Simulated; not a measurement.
# PbSe (Clausthalite, Fm-3m) under biaxial strain in the (111) plane

Aim: how do the optical modes of PbSe (Clausthalite, Fm-3m) shift and split under this strain?

Calculated with an electronic-structure code; DFT PBE, scalar-relativistic, plane waves, PAW; PAW set soft_1.

Most raw output is cut from this account.

In doubt: the program warns that the response may not be converged on this k-mesh (step 4), which bears on the force constants and all frequencies.

### 1. Set-up

It takes space group Fm-3m (No. 225, cubic). Conventional cell: a = 6.121 Å, b = 6.121 Å, c = 6.121 Å, α = 90.00°, β = 90.00°, γ = 90.00°. Nearest to Se lie 6 Pb at 3.06 Å. Nearest to Pb lie 6 Se at 3.06 Å. Farther neighbours and most contacts between anions are not listed.

Structure file:

```cif
data_structure
_symmetry_space_group_name_H-M 'P 1'
_symmetry_Int_Tables_number 1
_cell_length_a 4.3284
_cell_length_b 4.3284
_cell_length_c 4.3284
_cell_angle_alpha 60.000
_cell_angle_beta 60.000
_cell_angle_gamma 60.000
_cell_volume 57.34
loop_
_atom_site_label
_atom_site_type_symbol
_atom_site_fract_x
_atom_site_fract_y
_atom_site_fract_z
_atom_site_occupancy
Se1 Se 0.50000 0.50000 0.50000 1
Pb2 Pb 0.00000 0.00000 0.00000 1
```

### 2. Relaxation

The cell and atoms are relaxed, since residual forces and stress would shift the frequencies.

The input, input.yaml:

```yaml
crystal:
  lattice:
    - [0.0, 3.06065, 3.06065]
    - [3.06065, 0.0, 3.06065]
    - [3.06065, 3.06065, 0.0]
  atoms:
    - { symbol: Se, position: [0.5, 0.5, 0.5] }
    - { symbol: Pb, position: [0.0, 0.0, 0.0] }
kpoints:
  mp_grid: { grid: [10, 10, 10] }
hamiltonian:
  xc: pbe
  pseudopotentials: { kind: paw, paw: { folder: soft_1 } }
scf:
  occupations: { method: gaussian, width: 0.01 }
output:
  forces: true
  stress: true
  eigenvalues: true
relax:
  adjacent_minimum: "off"
  f_tol: 0.005
  max_steps: 80
  cell: { stress_tol: 0.05 }
```

The run is started by

```bash
dft run input.yaml --threads 4 --pin off --max-ram 10240MiB --backend cpu --events-out ev --progress --plain --runs-dir out
```

Run time: 3.5 s. Hardware: 4 threads of Arm Neoverse V2, shared host; peak memory 0.39 GiB.

The steps of the relaxation:

```csv
step,energy less that of the first step (eV),largest force component (eV/Å),pressure (GPa),volume (Å³)
1,0.0000,0.0000,2.43,57.34
2,-0.0157,0.0000,-0.94,61.39
3,-0.0197,0.0000,-0.08,60.20
4,-0.0197,0.0000,0.00,60.10
5*,-0.0201,0.0000,0.00,60.10
```

Relaxation steps marked * repeat the geometry before them on a plane-wave basis chosen anew for their cell, so energy and pressure can jump there.

The run keeps the 48 symmetry operations that it works with, so distortions that break them were not tested.

```csv
"conventional cell, symmetrised",before,after,change
a (Å),6.121,6.218,+1.6 %
b (Å),6.121,6.218,+1.6 %
c (Å),6.121,6.218,+1.6 %
volume (Å³/atom),28.67,30.05,+4.8 %
```

The relaxed structure:

```cif
data_structure
_symmetry_space_group_name_H-M 'P 1'
_symmetry_Int_Tables_number 1
_cell_length_a 4.3966
_cell_length_b 4.3966
_cell_length_c 4.3966
_cell_angle_alpha 60.000
_cell_angle_beta 60.000
_cell_angle_gamma 60.000
_cell_volume 60.10
loop_
_atom_site_label
_atom_site_type_symbol
_atom_site_fract_x
_atom_site_fract_y
_atom_site_fract_z
_atom_site_occupancy
Se1 Se 0.50000 0.50000 0.50000 1
Pb2 Pb 0.00000 0.00000 0.00000 1
```

This step gave:

```yaml
pressure: 0.001085 GPa
gap_on_the_k_mesh: 0.4403 eV
volume_per_atom: 30.05 Å³
```

In this step the volume went from 28.67 to 30.05 Å³/atom.

### 3. Tight relaxation

A first tight relaxation and response on 12×12×12 k points, not shown, drew a warning on the mesh, so the tight relaxation is repeated on 16×16×16 points.

input.yaml, the sections that differ from step 2:

```yaml
crystal:
  lattice:
    - [0.0, 3.1088987797, 3.1088987797]
    - [3.1088987797, 0.0, 3.1088987797]
    - [3.1088987797, 3.1088987797, 0.0]
  atoms:
    - { symbol: Se, position: [0.5, 0.5, 0.5] }
    - { symbol: Pb, position: [0.0, 0.0, 0.0] }
kpoints:
  mp_grid: { grid: [16, 16, 16] }
scf:
  occupations: { method: fixed }
relax:
  adjacent_minimum: "off"
  f_tol: 0.001
  max_steps: 60
  cell: { stress_tol: 0.01 }
# hamiltonian, output: as in step 2
```

It took 4.2 s on 4 threads; peak memory 0.46 GiB; 16 s of CPU time.

Little changed from the start: no atom moved by 0.005 Å and no cell edge by 0.1 %.

Numbers from this step:

```
pressure          : 0.004049 GPa
gap on the k-mesh : 0.4402 eV
```

The forces vanish by symmetry and the pressure is 0.004 GPa, within the tolerances set. The cell now holds 30.05 Å³/atom.

### 4. Modes at rest

The modes at rest are the reference of the series, and the response to a field gives the dielectric tensor and the Born charges.

Edit input.yaml of step 3 so:

```diff
@@ -16,9 +16,6 @@
 output:
-  forces: true
-  stress: true
   eigenvalues: true
-relax:
-  adjacent_minimum: "off"
-  f_tol: 0.001
-  max_steps: 60
-  cell: { stress_tol: 0.01 }
+phonons:
+  method: dfpt
+  dielectric: true
+  rigid_motions: translations
```

Run time: 88 s. Hardware: 4 threads; peak memory 1.7 GiB; 5.7 min of CPU time.

This step gave:

| Property | Result |
| --- | --- |
| sum-rule residual before enforcement | 2.17e-4 eV/Å² |
| miss of the charge sum rule | 6.07e-4 e |
| estimated error of the dielectric tensor | 0.08564 |
| estimated error of the Born charges | 0.02892 e |
| point group | m-3m |
| highest optical mode at the zone centre (no LO-TO term) | 31.06 cm⁻¹ |
| lowest optical zone-centre mode | 31.06 cm⁻¹ |
| mean high-frequency dielectric constant | 20.04 |
| largest Born charge (third of the trace) | -4.815 e |
| mean static dielectric constant | 364.2 |
| top of the zone-centre spectrum with the field | 132.4 cm⁻¹ |

Without the LO-TO term. Patterns of degenerate modes are one choice out of their space. The modes at Γ (shares of kinetic energy by element, %):

```csv
mode,frequency (cm⁻¹),symmetry,Se %,Pb %
1,0.0,acoustic,28,72
2,0.0,acoustic,28,72
3,0.0,acoustic,28,72
4,31.1,T1u,72,28
5,31.1,T1u,72,28
6,31.1,T1u,72,28
```

Displacements in mode 5 (31.1 cm⁻¹), the largest set to 1:
```
Se1  1.00  0.00  0.00
Pb2 -0.38  0.00  0.00
```

Optical modes at the zone centre, without and with the macroscopic field of the longitudinal modes; each column is sorted by frequency, so a row need not hold one and the same mode. Modes with and without the field, by row:

```csv
rank among optical modes,no field (cm⁻¹),"q along (1, 0, 0) (cm⁻¹)"
1,31.1,31.1
2,31.1,31.1
3,31.1,132.4
```

Born charge (rows field, columns displacement) (e), principal values of the symmetric part by kind of site:

```csv
atom,atoms with these values,low,middle,high,mean
Se1,1,-4.82,-4.82,-4.82,-4.82
Pb2,1,4.82,4.82,4.82,4.82
```

In full for Pb2:

```
4.82 0.00 0.00
0.00 4.82 0.00
0.00 0.00 4.82
```

High-frequency dielectric tensor:

```
20.04  0.00  0.00
 0.00 20.04  0.00
 0.00  0.00 20.04
```

Static dielectric tensor (ions relaxed, fixed cell):

```
364.2   0.0   0.0
  0.0 364.2   0.0
  0.0   0.0 364.2
```

Transverse modes. Lines of the infrared spectrum (strongest = 100):

```csv
position (cm⁻¹),label,relative intensity
31,T1u,100
```

Before it was imposed, the acoustic sum rule was missed by 2.2e-4 eV/Å² and the charge sum rule by 6.1e-4 e. Small misses are needed for a sound result but don't prove that mesh and cutoff are converged. The lowest optical mode is real, 31.1 cm⁻¹.

The log warns of the k mesh: “the force constants stand on the 16×16×16 k-mesh, whose period is 13.65 times the interband length at k = (0.0000, 0.0000, -0.5000), direct gap 0.440 eV, under 14: take them and everything formed from them as unconverged”. So the frequencies of this run count as unconverged too.

### 5. A member of the series: biaxial strain of -2 % in the (111) plane

The cell takes a biaxial strain of -2 % in the (111) plane. The strained lengths are held, while the rest of the cell and the atoms relax.

The input, input.yaml:

```yaml
crystal:
  lattice:
    - [0.0624504553, 3.1091712594, 3.1091712594]
    - [3.1091712594, 0.0624504553, 3.1091712594]
    - [3.1091712594, 3.1091712594, 0.0624504553]
  atoms:
    - { symbol: Se, position: [0.5, 0.5, 0.5] }
    - { symbol: Pb, position: [0.0, 0.0, 0.0] }
  conventional_axes: [[-1, 1, 0], [0, -1, 1], [1, 1, 1]]
kpoints:
  mp_grid: { grid: [16, 16, 16] }
hamiltonian:
  xc: pbe
  pseudopotentials: { kind: paw, paw: { folder: soft_1 } }
scf:
  occupations: { method: gaussian, width: 0.02 }
output:
  forces: true
  stress: true
  eigenvalues: true
relax:
  adjacent_minimum: "off"
  f_tol: 0.001
  max_steps: 60
  cell: { stress_tol: 0.01, fix: [a, b, gamma] }
```

Run time: 22 s. Hardware: 4 threads; peak memory 0.68 GiB.

The steps of the relaxation:

```csv
step,energy less that of the first step (eV),largest force component (eV/Å),pressure (GPa),volume (Å³)
1,0.0000,0.0000,1.50,58.30
2,-0.0013,0.0000,0.90,58.97
3,-0.0013,0.0000,0.97,58.88
4*,-0.0014,0.0000,0.97,58.88
```

Relaxation steps marked * repeat the geometry before them on a plane-wave basis chosen anew for their cell, so energy and pressure can jump there.

The run keeps the 12 symmetry operations that it works with, so distortions that break them were not tested.

```csv
"conventional cell, symmetrised",before,after,change
a (Å),4.309,4.309,-0.0 %
b (Å),4.309,4.309,-0.0 %
c (Å),10.879,10.987,+1.0 %
volume (Å³/atom),29.15,29.44,+1.0 %
```

The relaxed structure:

```xyz
2
Lattice="0.0834 3.1301 3.1301 3.1301 0.0834 3.1301 3.1301 3.1301 0.0834" Properties=species:S:1:pos:R:3 pbc="T T T"
Se    3.1718    3.1718    3.1718
Pb    0.0000    0.0000    0.0000
```

This step gave:

```
pressure          : 0.9735 GPa
volume per atom   : 29.44 Å³
gap on the k-mesh : 0.1329 eV
```

The forces vanish by symmetry.

The cell grew by 1.0 % in volume.

### 6. Modes of this member: biaxial strain of -2 % in the (111) plane

The zone-centre modes follow for biaxial strain of -2 % in the (111) plane.

input.yaml, the sections that differ from step 5:

```yaml
crystal:
  lattice:
    - [0.0833838856, 3.1301046897, 3.1301046897]
    - [3.1301046897, 0.0833838856, 3.1301046897]
    - [3.1301046897, 3.1301046897, 0.0833838856]
  atoms:
    - { symbol: Se, position: [0.5, 0.5, 0.5] }
    - { symbol: Pb, position: [0.0, 0.0, 0.0] }
output:
  eigenvalues: true
phonons:
  method: dfpt
# kpoints, hamiltonian, scf: as in step 5
# relax: removed
```

Wall time 70 s (4 threads); peak memory 3.2 GiB.

This step gave:

| Item | Value |
| --- | --- |
| sum-rule residual before enforcement | 1.54e-4 eV/Å² |
| point group | -3m |
| highest optical mode at the zone centre (no LO-TO term) | 48.44 cm⁻¹ |
| lowest optical zone-centre mode | 25.13 cm⁻¹ |

Without the LO-TO term. Patterns of degenerate modes are one choice out of their space. Modes at Γ, with each element's share of the kinetic energy:

```csv
mode,frequency (cm⁻¹),symmetry,Se %,Pb %
1,0.0,acoustic,28,72
2,0.0,acoustic,28,72
3,0.0,acoustic,28,72
4,25.1,A2u,72,28
5,48.4,Eu,72,28
6,48.4,Eu,72,28
```

Displacements in mode 4 (25.1 cm⁻¹), the largest set to 1:
```
Se1  1.00  1.00  1.00
Pb2 -0.38 -0.38 -0.38
```

Displacements in mode 5 (48.4 cm⁻¹), the largest set to 1:
```
Se1  1.00 -0.42 -0.58
Pb2 -0.38  0.16  0.22
```

Without the LO-TO term the lowest optical mode is real, 25.1 cm⁻¹, and the highest lies at 48.4 cm⁻¹.

### 7. Relaxation of a member: biaxial strain of +4 % in the (111) plane

The cell takes a biaxial strain of +4 % in the (111) plane. The strained lengths are held, while the rest of the cell and the atoms relax.

input.yaml, the sections that differ from step 6:

```yaml
crystal:
  lattice:
    - [-0.1458994035, 3.0873553274, 3.0873553274]
    - [3.0873553274, -0.1458994035, 3.0873553274]
    - [3.0873553274, 3.0873553274, -0.1458994035]
  atoms:
    - { symbol: Se, position: [0.5, 0.5, 0.5] }
    - { symbol: Pb, position: [0.0, 0.0, 0.0] }
  conventional_axes: [[-1, 1, 0], [0, -1, 1], [1, 1, 1]]
output:
  forces: true
  stress: true
  eigenvalues: true
relax:
  adjacent_minimum: "off"
  f_tol: 0.001
  max_steps: 60
  cell: { stress_tol: 0.01, fix: [a, b, gamma] }
# kpoints, hamiltonian, scf: as in step 6
# phonons: removed
```

It took 24 s on 4 threads; peak memory 0.69 GiB.

Step by step:

```csv
step,energy less that of the first step (eV),largest force component (eV/Å),pressure (GPa),volume (Å³)
1,0.0000,0.0000,-2.06,63.02
2,-0.0013,0.0000,-1.71,62.43
3,-0.0013,0.0000,-1.67,62.35
4*,-0.0012,0.0000,-1.67,62.35
```

Relaxation steps marked * repeat the geometry before them on a plane-wave basis chosen anew for their cell, so energy and pressure can jump there.

The run keeps the 12 symmetry operations that it works with, so distortions that break them were not tested.

```csv
"conventional cell, symmetrised",before,after,change
a (Å),4.573,4.573,+0.0 %
b (Å),4.573,4.573,+0.0 %
c (Å),10.442,10.331,-1.1 %
volume (Å³/atom),31.51,31.18,-1.1 %
```

Final coordinates:

```xyz
2
Lattice="-0.1674 3.0659 3.0659 3.0659 -0.1674 3.0659 3.0659 3.0659 -0.1674" Properties=species:S:1:pos:R:3 pbc="T T T"
Se    2.9822    2.9822    2.9822
Pb    0.0000    0.0000    0.0000
```

This step gave:

```yaml
pressure: -1.668 GPa
volume_per_atom: 31.18 Å³
gap_on_the_k_mesh: 0.1239 eV
```

The forces vanish by symmetry.

The cell shrank by 1.1 % in volume.

### 8. Modes of this member: biaxial strain of +4 % in the (111) plane

The zone-centre modes follow for biaxial strain of +4 % in the (111) plane.

input.yaml, the sections that differ from step 7:

```yaml
crystal:
  lattice:
    - [-0.1673605034, 3.0658942275, 3.0658942275]
    - [3.0658942275, -0.1673605034, 3.0658942275]
    - [3.0658942275, 3.0658942275, -0.1673605034]
  atoms:
    - { symbol: Se, position: [0.5, 0.5, 0.5] }
    - { symbol: Pb, position: [0.0, 0.0, 0.0] }
output:
  eigenvalues: true
phonons:
  method: dfpt
# kpoints, hamiltonian, scf: as in step 7
# relax: removed
```

Wall time 75 s (4 threads); peak memory 3.4 GiB.

This step gave:

```yaml
sum_rule_residual_before_enforcement: 1.68e-4 eV/Å²
highest_optical_mode_at_the_zone_centre_no_lo_to_term: 35.07 cm⁻¹
lowest_optical_zone_centre_mode: -46.33 cm⁻¹
```

Without the LO-TO term. Patterns of degenerate modes are one choice out of their space. Modes at Γ, with each element's share of the kinetic energy (negative means imaginary):

```csv
mode,frequency (cm⁻¹),symmetry,Se %,Pb %
1,-46.3,Eu,72,28
2,-46.3,Eu,72,28
3,0.0,acoustic,28,72
4,0.0,acoustic,28,72
5,0.0,acoustic,28,72
6,35.1,A2u,72,28
```

Displacements in mode 2 (-46.3 cm⁻¹), the largest set to 1:
```
Se1  1.00 -0.50 -0.50
Pb2 -0.38  0.19  0.19
```

Displacements in mode 6 (35.1 cm⁻¹), the largest set to 1:
```
Se1  1.00  1.00  1.00
Pb2 -0.38 -0.38 -0.38
```

Without the LO-TO term the lowest optical mode is imaginary, 46.3i cm⁻¹, so the energy falls along it, and the highest lies at 35.1 cm⁻¹.

### 9. All members side by side

The members are set side by side, also those not shown above.

Stress is positive in compression; energies are extrapolated to zero smearing, and E0 is that at rest; the axis is the normal of the plane; imaginary frequencies occur in the series; members with a gap under 0.05 eV are left out; the edges not held and the atoms are relaxed in each cell. State of the crystal along the series:

```csv
strain (%),in-plane stress (GPa),free strain along [111] (%),E - E0 (meV/atom),gap on mesh (eV),ε∞ along the axis,"ε∞ across the axis, mean",ε0 along the axis,"ε0 across the axis, mean","largest Born charge in size, a third of the trace (e)"
-2,1.461,2.023,5.404,0.1328,-,-,-,-,-
-1,0.7145,1.013,1.334,0.2948,21.01,20.14,468,211.8,4.818
0,0.004049,0,0,0.4402,20.04,20.04,364.2,364.2,4.815
1,-0.6732,-1.011,1.275,0.3555,19.23,20,300.4,1600,4.811
2,-1.32,-2.016,5.024,0.2757,18.5,20.03,-,-,4.809
3,-1.928,-3.039,11.12,0.1984,17.84,20.11,-,-,4.809
4,-2.502,-4.075,19.42,0.1239,-,-,-,-,-
```

Without the LO-TO term; optical modes are counted from below at rest and tracked from member to member by their patterns, and modes that stay within 0.3 cm⁻¹ of each other stand once; labels, where given, are those at rest; imaginary frequencies occur in the series; members with a gap under 0.05 eV are left out; the edges not held and the atoms are relaxed in each cell. Optical modes along the series:

```csv
strain (%),"optical mode 1 T1u, doublet (cm⁻¹)","optical mode 2 T1u, singlet (cm⁻¹)"
-2,48.44,25.13
-1,40.96,28.58
0,31.06,31.06
1,14.7,32.79
2,-23.66,33.88
3,-36.73,34.65
4,-46.33,35.07
```

Value and slope at zero strain of a cubic (a lower polynomial where under five rows exist) through the rows within 2 % of rest. Slopes at rest:

```csv
mode,frequency (cm⁻¹),shift per percent of strain (cm⁻¹),shift per GPa of compressive stress (cm⁻¹)
"optical mode 2 T1u, singlet",31.1,2.08,-3
```

### 10. Outcome

| Quantity | Value |
| --- | --- |
| members | 7 |
| highest optical mode at the zone centre (no LO-TO term), at rest | 31.06 cm⁻¹ |
| biaxial modulus in the (111) plane | 69.3 GPa |
| optical mode 2 T1u, singlet, shift per percent | 2.08 cm⁻¹ |

The stress changes by 0.69 GPa for each percent, a biaxial modulus of 69 GPa in the (111) plane. For each percent the free edge responds with -1.01 %. The strain lowers the symmetry: the level at 31.1 cm⁻¹ splits, into -46.3 and 35.1 cm⁻¹ at +4 %. Within 2 % of rest optical mode 2 T1u, singlet bends away from a straight line, so a single slope holds only near rest. A mode is imaginary at strain (%) 2, 3 and 4, where this structure is not a minimum. The gap on the mesh falls to 0.12 eV within the series; members under 0.15 eV ran without the field response. At strain (%) -4 and -3 the gap on the mesh is under 0.05 eV, where mesh and smearing no longer suit, so these members are left out. With the field response the log warns that the k mesh is coarse for the force constants too, so the frequencies are to be taken as unconverged. These are harmonic frequencies at zero temperature: anharmonic shifts, linewidths and thermal expansion are left out. Spin-orbit coupling is left out, which can matter for the heavy elements here. Only the zone centre was solved, so an instability at another wavevector cannot show here.

[Logs are printed without paths, hosts, clocks, repeated set-up lines and the standing remarks that a program may print on its own settings, such as how far it seeks lower states.]

[Hosts, paths, dates, database ids (printed as entryN), source tags and the programs' standing remarks are cut or masked in the printed files.]
